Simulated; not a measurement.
**V_C-H (−1) in a 128-atom cell of C (Fd-3m)**

Aim: the structure, spin and electronic states of V_C-H in C (Fd-3m) with charge −1. The model is a cell of 128 host atoms with 1 C taken out and 1 H put in.

Program: an electronic-structure code. Level of theory: plane-wave PAW DFT, PBEsol; relaxation and single points of a defect supercell at fixed charge in a uniform background. Results are calculated unless marked as measured.

**1. The starting structure**

The cell holds 128 atoms: 127 C and 1 H. Its edges and angles: a = 10.052 Å, b = 10.052 Å, c = 10.052 Å, α = 60.0°, β = 60.0°, γ = 60.0°. It derives from C (space group Fd-3m). Nearest the centre at fractional (0.500, 0.500, 0.500): H128 at 0.44 Å, C85 at 1.54 Å, C54 at 1.54 Å, C84 at 1.54 Å, C78 at 1.54 Å, C53 at 2.51 Å, C55 at 2.51 Å, C83 at 2.51 Å. The cell carries charge −1.

Known beforehand: the electronic dielectric constant, 5.87, and the static one, 5.87, from a response run on this crystal (DFPT, PBEsol) at that run's own cell.

The cell's shortest repeat is 10.1 Å.

**2. Geometry, PBEsol**

Random displacements of about 0.05 Å break the site symmetry at the start, so that the relaxation can reach a distorted minimum if there is one. Forces are taken at one point at (¼, ¼, ¼). The cell holds 1 electron more than the neutral one, with a uniform background that keeps it neutral on the whole.

The input, qm1.relax/input.yaml:

```yaml
crystal:
  lattice:
    - [0.0, 7.10752372, 7.10752372]
    - [7.10752372, 0.0, 7.10752372]
    - [7.10752372, 7.10752372, 0.0]
  atoms:
    - { symbol: C, position: [0.0, 0.0, 0.0] }
    - { symbol: C, position: [0.0625, 0.0625, 0.0625] }
[... 19 atom lines left out ...]
    - { symbol: C, position: [0.0625, 0.5625, 0.5625] }
[... 1 atom line left out ...]
    - { symbol: C, position: [0.0625, 0.5625, 0.8125] }
[... 21 atom lines left out ...]
    - { symbol: C, position: [0.3125, 0.3125, 0.5625] }
    - { symbol: C, position: [0.25, 0.25, 0.75] }
    - { symbol: C, position: [0.3125, 0.3125, 0.8125] }
[... 3 atom lines left out ...]
    - { symbol: C, position: [0.3125, 0.5625, 0.3125] }
    - { symbol: C, position: [0.25, 0.5, 0.5] }
    - { symbol: C, position: [0.3125, 0.5625, 0.5625] }
    - { symbol: C, position: [0.25, 0.5, 0.75] }
    - { symbol: C, position: [0.3125, 0.5625, 0.8125] }
[... 2 atom lines left out ...]
    - { symbol: C, position: [0.25, 0.75, 0.25] }
    - { symbol: C, position: [0.3125, 0.8125, 0.3125] }
    - { symbol: C, position: [0.25, 0.75, 0.5] }
    - { symbol: C, position: [0.3125, 0.8125, 0.5625] }
    - { symbol: C, position: [0.25, 0.75, 0.75] }
[... 6 atom lines left out ...]
    - { symbol: C, position: [0.5625, 0.0625, 0.5625] }
[... 1 atom line left out ...]
    - { symbol: C, position: [0.5625, 0.0625, 0.8125] }
[... 3 atom lines left out ...]
    - { symbol: C, position: [0.5625, 0.3125, 0.3125] }
    - { symbol: C, position: [0.5, 0.25, 0.5] }
    - { symbol: C, position: [0.5625, 0.3125, 0.5625] }
    - { symbol: C, position: [0.5, 0.25, 0.75] }
    - { symbol: C, position: [0.5625, 0.3125, 0.8125] }
[... 1 atom line left out ...]
    - { symbol: C, position: [0.5625, 0.5625, 0.0625] }
    - { symbol: C, position: [0.5, 0.5, 0.25] }
    - { symbol: C, position: [0.5625, 0.5625, 0.3125] }
    - { symbol: C, position: [0.5625, 0.5625, 0.5625] }
    - { symbol: C, position: [0.5, 0.5, 0.75] }
    - { symbol: C, position: [0.5625, 0.5625, 0.8125] }
[... 1 atom line left out ...]
    - { symbol: C, position: [0.5625, 0.8125, 0.0625] }
    - { symbol: C, position: [0.5, 0.75, 0.25] }
    - { symbol: C, position: [0.5625, 0.8125, 0.3125] }
    - { symbol: C, position: [0.5, 0.75, 0.5] }
    - { symbol: C, position: [0.5625, 0.8125, 0.5625] }
[... 7 atom lines left out ...]
    - { symbol: C, position: [0.8125, 0.0625, 0.5625] }
[... 4 atom lines left out ...]
    - { symbol: C, position: [0.75, 0.25, 0.25] }
    - { symbol: C, position: [0.8125, 0.3125, 0.3125] }
    - { symbol: C, position: [0.75, 0.25, 0.5] }
    - { symbol: C, position: [0.8125, 0.3125, 0.5625] }
    - { symbol: C, position: [0.75, 0.25, 0.75] }
[... 2 atom lines left out ...]
    - { symbol: C, position: [0.8125, 0.5625, 0.0625] }
    - { symbol: C, position: [0.75, 0.5, 0.25] }
    - { symbol: C, position: [0.8125, 0.5625, 0.3125] }
    - { symbol: C, position: [0.75, 0.5, 0.5] }
[... 5 atom lines left out ...]
    - { symbol: C, position: [0.75, 0.75, 0.25] }
[... 5 atom lines left out ...]
    - { symbol: H, position: [0.446296, 0.517901, 0.517901] }
  host:
    repeats: [4, 4, 4]
    atoms:
      - { symbol: C, position: [0.0, 0.0, 0.0] }
      - { symbol: C, position: [0.25, 0.25, 0.25] }
total_charge: -1
basis:
  ecutwfc: 420
  xc_grid: 2
hamiltonian:
  xc: pbesol
  pseudopotentials: { kind: paw, paw: { folder: soft_1 }, xc_functional: pbe }
kpoints:
  mp_grid: { grid: [1, 1, 1], shift: [0.25, 0.25, 0.25] }
scf:
  occupations: { method: fixed }
  max_iter: 80
output:
  forces: true
  charged_corrections:
    epsilon: 5.87
    static_epsilon: 5.87
    defect_position: [0.5, 0.5, 0.5]
relax:
  f_tol: 0.02
  max_steps: 80
  random_displacement: { amplitude: 0.05, seed: 9200 }
checkpoint:
  write: "../qm1.relax.run"
  compress: false
  write_wavefunctions: true
  write_every: 100000
```

Run with:

```console
$ dft run input.yaml --threads 4 --pin off --max-ram 15073MiB --backend cpu --events-out ev --progress --plain --runs-dir out
```

Numbers of over 12 decimals in the logs are rounded to 6 here.

Output:

```text
[... repeated set-up lines and file paths are left out, and long positions are rounded to six places ...]
Engine: dft, aarch64-unknown-linux-gnu
Pseudopotentials: kind: paw
Pseudopotential: C, paw, valence charge 4, recommended cutoff 420 eV (normal), soft_1/C.paw
Pseudopotential: H, paw, valence charge 1, recommended cutoff 420 eV (normal), soft_1/H.paw
Functional definition: PBEsol
  exchange = pbesol_x
  correlation = pbesol_c
Crystal: 128 atoms, lattice volume = 718.100 Å³
Basis set: ecut = 420 eV, 14163 PW (Γ), exchange–correlation on 144×144×144 points (8 copies of the dense FFT grid, shifted against one another)
Bands: 383, of which v1, the nominal top of the filled ones, is band 255 counted from 1 (254 counted from 0)
Symmetry: 1 space group operations
k-points: 1
Non-local potential: C, projectors of the file, l = 0: 2, l = 1: 2, l = 2: 1
Non-local potential: H, projectors of the file, l = 0: 2, l = 1: 1
PAW form: soft (Blöchl's): semilocal exchange-correlation on the pseudo side does not see the compensation charge
PAW frozen core: C, regenerated for the run's functional, and the local potential with it (the file was generated under x = pbe(κ = 0.804, μ = 0.219515), c = pbe(β = 0.066725))
PAW one-centre angular grid: C, 110 points (default); XC on 64 Gauss nodes
PAW one-centre angular grid: H, 110 points (default); XC on 64 Gauss nodes
Initial density: superposition of atomic densities (chi_scale 0.1, normalization cell, long waves kept (reshape's long-wave potential 0.04 eV rms))
Initial wavefunctions: pseudopotential atomic-orbital guess
Functional: x = pbesol(κ = 0.804, μ = 0.123457), c = pbesol(β = 0.046)
SCF iter   1: F=—  HF=-31348.555570 eV  |F-HF|=—  |Δ(HF+E_count)|=         —  Δρ=1.40e-1  dr2=1.01e2  ethr=3.10e-3  ⟨swp⟩=5.0  Hψ=1299  notcnv=0  defer=120
preconditioner: auto → Resta (q_TF=auto, 2.577 Å⁻¹)  ε∞=4.3  [insulator: Δε(μ)=0.435 eV  Ē_g=17.196 eV  n_scr=180 (ndim 8)  ℏωp=31.3 eV  f_vac=0.000  ε∞_Penn≈4.3]
SCF iter   2: F=—  HF=-31322.052624 eV  |F-HF|=—  |Δ(HF+E_count)|=    2.65e1  Δρ=8.04e-2  dr2=3.81e1  ethr=3.10e-3  ⟨swp⟩=3.0  Hψ=656  notcnv=0  defer=119
SCF iter   3: F=—  HF=-31318.130064 eV  |F-HF|=—  |Δ(HF+E_count)|=    3.92e0  Δρ=5.11e-2  dr2=2.78e1  ethr=3.10e-3  ⟨swp⟩=4.0  Hψ=552  notcnv=0  defer=122
SCF iter   4: F=—  HF=-31312.416755 eV  |F-HF|=—  |Δ(HF+E_count)|=    5.71e0  Δρ=2.77e-2  dr2=8.72e0  ethr=3.10e-3  ⟨swp⟩=3.0  Hψ=443  notcnv=0  defer=121
SCF iter   5: F=—  HF=-31310.862472 eV  |F-HF|=—  |Δ(HF+E_count)|=    1.55e0  Δρ=1.82e-2  dr2=3.83e0  ethr=1.71e-3  ⟨swp⟩=3.0  Hψ=396  notcnv=0  defer=124
SCF iter   6: F=—  HF=-31310.259741 eV  |F-HF|=—  |Δ(HF+E_count)|=   6.03e-1  Δρ=1.17e-2  dr2=1.55e0  ethr=7.50e-4  ⟨swp⟩=3.0  Hψ=307  notcnv=0  defer=126
SCF iter   7: F=—  HF=-31310.868964 eV  |F-HF|=—  |Δ(HF+E_count)|=   6.09e-1  Δρ=2.66e-2  dr2=8.40e0  ethr=3.04e-4  ⟨swp⟩=3.0  Hψ=410  notcnv=0  defer=126  recentre
SCF iter   8: F=—  HF=-31310.237647 eV  |F-HF|=—  |Δ(HF+E_count)|=   6.31e-1  Δρ=8.87e-3  dr2=9.40e-1  ethr=3.04e-4  ⟨swp⟩=3.0  Hψ=374  notcnv=0  defer=126
SCF iter   9: F=—  HF=-31310.188369 eV  |F-HF|=—  |Δ(HF+E_count)|=   4.93e-2  Δρ=1.85e-2  dr2=4.01e0  ethr=1.84e-4  ⟨swp⟩=3.0  Hψ=268  notcnv=0  defer=123  recentre
SCF iter  10: F=—  HF=-31310.155337 eV  |F-HF|=—  |Δ(HF+E_count)|=   3.30e-2  Δρ=6.53e-3  dr2=5.11e-1  ethr=1.84e-4  ⟨swp⟩=1.0  Hψ=391  notcnv=0  defer=119
SCF iter  11: F=—  HF=-31310.220156 eV  |F-HF|=—  |Δ(HF+E_count)|=   6.48e-2  Δρ=2.19e-2  dr2=5.65e0  ethr=1.00e-4  ⟨swp⟩=3.0  Hψ=268  notcnv=0  defer=119  recentre
SCF iter  12: F=—  HF=-31310.138796 eV  |F-HF|=—  |Δ(HF+E_count)|=   8.14e-2  Δρ=7.07e-3  dr2=5.96e-1  ethr=1.00e-4  ⟨swp⟩=2.0  Hψ=266  notcnv=0  defer=119
SCF iter  13: F=—  HF=-31310.142181 eV  |F-HF|=—  |Δ(HF+E_count)|=   3.38e-3  Δρ=5.32e-3  dr2=3.14e-1  ethr=1.00e-4  ⟨swp⟩=1.0  Hψ=264  notcnv=0  defer=119
SCF iter  14: F=—  HF=-31310.137216 eV  |F-HF|=—  |Δ(HF+E_count)|=   4.97e-3  Δρ=1.50e-2  dr2=2.66e0  ethr=6.17e-5  ⟨swp⟩=1.0  Hψ=264  notcnv=0  defer=119  recentre
SCF iter  15: F=—  HF=-31310.133615 eV  |F-HF|=—  |Δ(HF+E_count)|=   3.60e-3  Δρ=1.40e-2  dr2=2.33e0  ethr=6.17e-5  ⟨swp⟩=1.0  Hψ=264  notcnv=0  defer=119
SCF iter  16: F=—  HF=-31310.139862 eV  |F-HF|=—  |Δ(HF+E_count)|=   6.25e-3  Δρ=6.79e-3  dr2=5.47e-1  ethr=6.17e-5  ⟨swp⟩=1.0  Hψ=264  notcnv=0  defer=119
SCF iter  17: F=—  HF=-31310.133785 eV  |F-HF|=—  |Δ(HF+E_count)|=   6.08e-3  Δρ=5.89e-3  dr2=4.11e-1  ethr=6.17e-5  ⟨swp⟩=1.0  Hψ=264  notcnv=0  defer=119
SCF iter  18: F=—  HF=-31310.131004 eV  |F-HF|=—  |Δ(HF+E_count)|=   2.78e-3  Δρ=3.96e-3  dr2=1.82e-1  ethr=6.17e-5  ⟨swp⟩=1.0  Hψ=264  notcnv=0  defer=119
SCF iter  19: F=—  HF=-31310.134828 eV  |F-HF|=—  |Δ(HF+E_count)|=   3.82e-3  Δρ=5.70e-3  dr2=3.84e-1  ethr=3.58e-5  ⟨swp⟩=1.0  Hψ=264  notcnv=0  defer=119
SCF iter  20: F=—  HF=-31310.134480 eV  |F-HF|=—  |Δ(HF+E_count)|=   3.48e-4  Δρ=5.38e-3  dr2=3.40e-1  ethr=3.58e-5  ⟨swp⟩=1.0  Hψ=264  notcnv=0  defer=119
SCF iter  21: F=—  HF=-31310.135822 eV  |F-HF|=—  |Δ(HF+E_count)|=   1.34e-3  Δρ=6.29e-3  dr2=4.69e-1  ethr=3.58e-5  ⟨swp⟩=1.0  Hψ=264  notcnv=0  defer=119
SCF iter  22: F=—  HF=-31310.133955 eV  |F-HF|=—  |Δ(HF+E_count)|=   1.87e-3  Δρ=6.09e-3  dr2=4.39e-1  ethr=3.58e-5  ⟨swp⟩=1.0  Hψ=264  notcnv=0  defer=119
SCF iter  23: F=—  HF=-31310.136869 eV  |F-HF|=—  |Δ(HF+E_count)|=   2.91e-3  Δρ=6.70e-3  dr2=5.32e-1  ethr=3.58e-5  ⟨swp⟩=1.0  Hψ=264  notcnv=0  defer=119
SCF iter  24: F=—  HF=-31310.146545 eV  |F-HF|=—  |Δ(HF+E_count)|=   9.68e-3  Δρ=8.86e-3  dr2=9.17e-1  ethr=3.58e-5  ⟨swp⟩=1.0  Hψ=264  notcnv=0  defer=119
SCF iter  25: F=—  HF=-31310.140763 eV  |F-HF|=—  |Δ(HF+E_count)|=   5.78e-3  Δρ=1.06e-2  dr2=1.28e0  ethr=3.58e-5  ⟨swp⟩=1.0  Hψ=264  notcnv=0  defer=119
SCF iter  26: F=—  HF=-31310.145824 eV  |F-HF|=—  |Δ(HF+E_count)|=   5.06e-3  Δρ=2.06e-2  dr2=4.96e0  ethr=3.58e-5  ⟨swp⟩=2.0  Hψ=265  notcnv=0  defer=119  recentre
SCF iter  27: F=—  HF=-31310.136922 eV  |F-HF|=—  |Δ(HF+E_count)|=   8.90e-3  Δρ=1.10e-2  dr2=1.35e0  ethr=3.58e-5  ⟨swp⟩=1.0  Hψ=264  notcnv=0  defer=119
SCF iter  28: F=—  HF=-31310.132667 eV  |F-HF|=—  |Δ(HF+E_count)|=   4.26e-3  Δρ=1.08e-2  dr2=1.29e0  ethr=3.58e-5  ⟨swp⟩=1.0  Hψ=264  notcnv=0  defer=119
SCF iter  29: F=—  HF=-31310.133260 eV  |F-HF|=—  |Δ(HF+E_count)|=   5.93e-4  Δρ=5.64e-3  dr2=3.76e-1  ethr=3.58e-5  ⟨swp⟩=1.0  Hψ=264  notcnv=0  defer=119
SCF iter  30: F=—  HF=-31310.130290 eV  |F-HF|=—  |Δ(HF+E_count)|=   2.97e-3  Δρ=3.89e-3  dr2=1.65e-1  ethr=3.58e-5  ⟨swp⟩=1.0  Hψ=264  notcnv=0  defer=119
[...]
SCF iter  51: F=—  HF=-31310.128013 eV  |F-HF|=—  |Δ(HF+E_count)|=   3.06e-5  Δρ=2.20e-4  dr2=5.70e-4  ethr=3.52e-7  ⟨swp⟩=1.0  Hψ=264  notcnv=0  defer=119
SCF iter  52: F=—  HF=-31310.128012 eV  |F-HF|=—  |Δ(HF+E_count)|=   2.05e-7  Δρ=1.22e-4  dr2=1.67e-4  ethr=1.12e-7  ⟨swp⟩=1.0  Hψ=264  notcnv=0  defer=119
SCF iter  53: F=—  HF=-31310.128013 eV  |F-HF|=—  |Δ(HF+E_count)|=   1.09e-7  Δρ=1.10e-4  dr2=1.41e-4  ethr=3.28e-8  ⟨swp⟩=1.0  Hψ=264  notcnv=0  defer=119
SCF iter  54: F=—  HF=-31310.128013 eV  |F-HF|=—  |Δ(HF+E_count)|=   9.04e-8  Δρ=1.41e-4  dr2=2.33e-4  ethr=2.76e-8  ⟨swp⟩=1.0  Hψ=264  notcnv=0  defer=119
SCF iter  55: F=-31310.128009 eV  HF=-31310.128012 eV  |F-HF|=3.07e-6  |Δ(HF+E_count)|=   3.60e-7  Δρ=1.78e-5  dr2=3.60e-6  ethr=1.96e-9  ⟨swp⟩=3.0  Hψ=758  notcnv=0
SCF 1 converged in 55 iterations: F = -31310.128009 eV  dr2 = 3.60e-6
  greatest PAW one-centre occupation: 0.658 electrons in one spin orbital (limit 2), on the C atom at site 53 (counted from 0), in its partial waves of l = 0
relax step   1: F+E_penalty+E_count = -31310.12800916 eV  Δ(F+E_penalty+E_count) = +0.000e0 eV  max|allowed force component| = 3.522e0 eV/Å  Δτ_max = 0.0000 Å  (55 SCF iters, dr2 threshold 1.00e-5 eV, accepted)
[... the SCF cycles and remarks between the steps are left out from here to the last step ...]
relax step   2: F+E_penalty+E_count = -31316.26173577 eV  Δ(F+E_penalty+E_count) = -6.134e0 eV  max|allowed force component| = 1.697e0 eV/Å  Δτ_max = 0.1183 Å  (13 SCF iters, dr2 threshold 1.00e-4 eV, accepted)
relax step   3: F+E_penalty+E_count = -31317.40321813 eV  Δ(F+E_penalty+E_count) = -1.141e0 eV  max|allowed force component| = 1.963e0 eV/Å  Δτ_max = 0.2000 Å  (9 SCF iters, dr2 threshold 1.00e-4 eV, accepted)
relax step   4: F+E_penalty+E_count = -31317.60461155 eV  Δ(F+E_penalty+E_count) = -2.014e-1 eV  max|allowed force component| = 3.862e-1 eV/Å  Δτ_max = 0.2000 Å  (12 SCF iters, dr2 threshold 1.00e-4 eV, accepted)
relax step   5: F+E_penalty+E_count = -31317.27543740 eV  Δ(F+E_penalty+E_count) = +3.292e-1 eV  max|allowed force component| = 2.273e0 eV/Å  Δτ_max = 0.1581 Å  (10 SCF iters, dr2 threshold 9.32e-6 eV, rejected (line search))
relax step   6: F+E_penalty+E_count = -31317.62518692 eV  Δ(F+E_penalty+E_count) = -2.058e-2 eV  max|allowed force component| = 9.718e-2 eV/Å  Δτ_max = 0.0387 Å  (15 SCF iters, accepted)
relax step   7: F+E_penalty+E_count = -31317.62642788 eV  Δ(F+E_penalty+E_count) = -1.241e-3 eV  max|allowed force component| = 3.359e-2 eV/Å  Δτ_max = 0.0118 Å  (8 SCF iters, dr2 threshold 5.90e-7 eV, accepted)
SCF iter   1: F=—  HF=-31317.627354 eV  |F-HF|=—  |Δ(HF+E_count)|=         —  Δρ=2.10e-4  dr2=3.94e-4  ethr=6.46e-7  ⟨swp⟩=4.0  Hψ=662  notcnv=0  defer=126
SCF iter   2: F=—  HF=-31317.627451 eV  |F-HF|=—  |Δ(HF+E_count)|=   9.68e-5  Δρ=6.12e-4  dr2=4.93e-3  ethr=7.73e-8  ⟨swp⟩=2.0  Hψ=439  notcnv=0  defer=121  recentre
SCF iter   3: F=—  HF=-31317.627465 eV  |F-HF|=—  |Δ(HF+E_count)|=   1.34e-5  Δρ=5.19e-4  dr2=3.53e-3  ethr=7.73e-8  ⟨swp⟩=3.0  Hψ=317  notcnv=0  defer=121
SCF iter   4: F=—  HF=-31317.627391 eV  |F-HF|=—  |Δ(HF+E_count)|=   7.35e-5  Δρ=8.69e-5  dr2=4.93e-5  ethr=7.73e-8  ⟨swp⟩=2.0  Hψ=264  notcnv=0  defer=121
SCF iter   5: F=—  HF=-31317.626610 eV  |F-HF|=—  |Δ(HF+E_count)|=   7.81e-4  Δρ=1.72e-5  dr2=2.50e-6  ethr=9.66e-9  ⟨swp⟩=2.0  Hψ=400  notcnv=0  defer=121
SCF iter   6: F=—  HF=-31317.626610 eV  |F-HF|=—  |Δ(HF+E_count)|=   1.29e-7  Δρ=8.00e-6  dr2=5.47e-7  ethr=4.90e-10  ⟨swp⟩=3.0  Hψ=503  notcnv=0  defer=121
SCF iter   7: F=-31317.626610 eV  HF=-31317.626610 eV  |F-HF|=3.51e-8  |Δ(HF+E_count)|=   4.28e-8  Δρ=2.77e-6  dr2=5.86e-8  ethr=1.96e-11  ⟨swp⟩=3.0  Hψ=945  notcnv=0
SCF 8 converged in 7 iterations: F = -31317.626610 eV  dr2 = 5.86e-8
relax step   8: F+E_penalty+E_count = -31317.62661025 eV  Δ(F+E_penalty+E_count) = -1.824e-4 eV  max|allowed force component| = 1.582e-2 eV/Å  Δτ_max = 0.0021 Å  (7 SCF iters, accepted)
NSCF: frozen V_eff on 1 k-points
the band table was solved once a step of the walk had ended and its energy, with any forces and stress, was formed, with the checks that follow a solve (1869 applications of the Hamiltonian). They found nothing against the state; [...]
SCF converged after 7 iterations
Free energy (F): -31317.626610 eV
Harris-Foulkes:  -31317.626610 eV  (|F-HF|=3.51e-8)
Internal energy: -31317.626610 eV  (E = F + TS)
E sigma→0 (E₀):  -31317.626610 eV
Fermi energy:    15.349820 eV
--- Per-component energies (eV) ---
  E_band       = 2228.969144
  E_kinetic    = 11487.684928
  E_local      = -7129.328568  (includes V_loc(G=0)·N_el)
  E_nonlocal   = 2922.980644
  E_hartree    = 1720.089659
  E_xc         = -6048.779894
  E_vxc        = -7495.211641  (∫ρ·V_xc dr)
  E_paw        = -12206.514898  (= ΣΔE_a)
  E_vpaw       = -997.336589  (= ΣTr[D̂ρ^β])
  E_aug_tail   = 0.001544  (compensation charges beyond the density's cutoff)
  E_ewald      = -22066.439787
  E_core_change = 2.679762  (= ΣΔE_core)
  E_smearing   = -0.000000  (= −TS)
  E_closure    = 0.000000  (closes the sum)
  E_deformation_potential = -21.680979  (in the stress; not in F)
  Σ components = -31317.626610   (vs F -31317.626610, Δ=0.00e0)
--- Forces (eV/Å), atoms counted from 1 ---
  atom   1  C      0.00039728    -0.00019098    -0.00064437
  atom   2  C     -0.00079806     0.00049898     0.00005371
  [... 50 atoms left out ...]
  atom  53  C     -0.00087212     0.00270170     0.00420803
  atom  54  C      0.00309421    -0.01533721    -0.00457555
  atom  55  C     -0.00012161     0.00466550     0.00216061
  [... 5 atoms left out ...]
  atom  61  C      0.00087242     0.00019592    -0.00136552
  [... 15 atoms left out ...]
  atom  77  C      0.00041781    -0.00557497     0.00087640
  atom  78  C     -0.00461818    -0.00585618     0.00968318
  atom  79  C      0.00824973     0.00250644    -0.00271807
  [... 4 atoms left out ...]
  atom  84  C      0.00670331     0.01515849     0.00112170
  atom  85  C     -0.01063675    -0.01582393     0.00120589
  [... 42 atoms left out ...]
  atom 128  H      0.00100592     0.01279656     0.00544035
  max |Σ_I F_I| component: 5.28e-5 eV/Å
--- Charged-cell corrections in eV (Makov–Payne, q = -1.000 e, ε = 5.870) ---
  F (periodic)     = -31317.626610  (uncorrected; the corrections below are reported, never added to it)
  E_corr1          = +0.395605  (monopole, q²α_M/2εL)
  F Makov-Payne    = -31317.231005  (F + E_corr1; no measured alignment; for a localised charge, not one spread in a band: unchecked)
  no potential alignment in this run, which stands beside a crystal: run the host's input off dft write-host-input, and read the two finished runs by dft place-levels (neither reads a slab, a wire or a sheet, whose cell leaves a vacuum)
--- Band table (eV) ---
  k-point 0: bands = ["-8.1911", "-7.3271", "-6.7784", "-6.7732", [... 375 left out ...] "24.3335", "24.3455", "24.3522", "24.3888"]
--- Relaxed structure (8 steps of the walk, 7 accepted, 0 SCFs on fresh bases) ---
  F+E_penalty+E_count = -31317.62661025 eV   max|allowed force component| = 1.582e-2 eV/Å
  atoms:
    - { symbol: C, position: [0.000390, -0.000443, -0.000162] }
    - { symbol: C, position: [0.063124, 0.062279, 0.062152] }
    [... 50 atoms left out ...]
    - { symbol: C, position: [0.248717, 0.501744, 0.500038] }
    - { symbol: C, position: [0.299431, 0.569488, 0.566004] }
    - { symbol: C, position: [0.247336, 0.501961, 0.750431] }
    [... 5 atoms left out ...]
    - { symbol: C, position: [0.245342, 0.752505, 0.501242] }
    [... 15 atoms left out ...]
    - { symbol: C, position: [0.501978, 0.252653, 0.498538] }
    - { symbol: C, position: [0.572054, 0.302864, 0.561969] }
    - { symbol: C, position: [0.501398, 0.254406, 0.745571] }
    [... 4 atoms left out ...]
    - { symbol: C, position: [0.569103, 0.561657, 0.295586] }
    - { symbol: C, position: [0.568202, 0.562366, 0.571534] }
    [... 42 atoms left out ...]
    - { symbol: H, position: [0.431655, 0.532368, 0.525523] }
```

Wall time 2.2 min (4 threads of Arm Neoverse V2, shared host); peak memory 1.8 GiB.

Relaxation path:

```csv
step,energy less that of the first step (eV),largest force component (eV/Å)
1,0.0000,3.5223
2,-6.1337,1.6969
3,-7.2752,1.9626
4,-7.4766,0.3862
5,-7.1474,2.2729
6,-7.4972,0.0972
7,-7.4984,0.0336
8,-7.4986,0.0158
```

Relaxation step 5 was tried and not accepted.

The atoms that moved most (Å, from the sites as typed, ahead of the random displacement, the mean shift of all atoms taken out):

```csv
atom,dx,dy,dz,length
H128,0.159,-0.051,-0.002,0.167
C84,-0.124,-0.074,0.040,0.150
C85,0.065,0.104,0.039,0.129
C54,0.077,-0.069,-0.044,0.112
C78,-0.070,0.063,-0.001,0.094
C90,-0.010,0.023,-0.039,0.047
C79,0.002,-0.023,0.040,0.046
C61,0.029,-0.025,-0.016,0.042
```

The largest force component ends at 0.0158 eV/Å, within the tolerance of 0.02 eV/Å. The energy fell by 7.50 eV, counted from the randomly displaced start.

Neighbours of the ideal centre at the end:

```csv
atom,distance (Å)
H128,0.572
C78,1.619
C54,1.646
C85,1.659
C84,1.679
C79,2.469
C90,2.469
C92,2.483
C77,2.484
C116,2.506
C114,2.509
C53,2.517
C86,2.521
C108,2.522
C55,2.529
C83,2.530
```

Neighbours of the added atoms: H128: C54 1.09, C85 1.84, C78 1.97 Å.

(Continued in part 2 of 2.)

[Logs are printed without paths, hosts, clocks, repeated set-up lines and the standing remarks that a program may print on its own settings, such as how far it seeks lower states.]

[Hosts, paths, dates, database ids (printed as entryN), source tags and the programs' standing remarks are cut or masked in the printed files.]

[A defect's name tells the site on which it was built; relaxed atoms can leave that site.]

[For some hosts the program warned that the k-mesh of the response run may be too coarse for force constants and the static dielectric constant; such warnings are not shown here.]
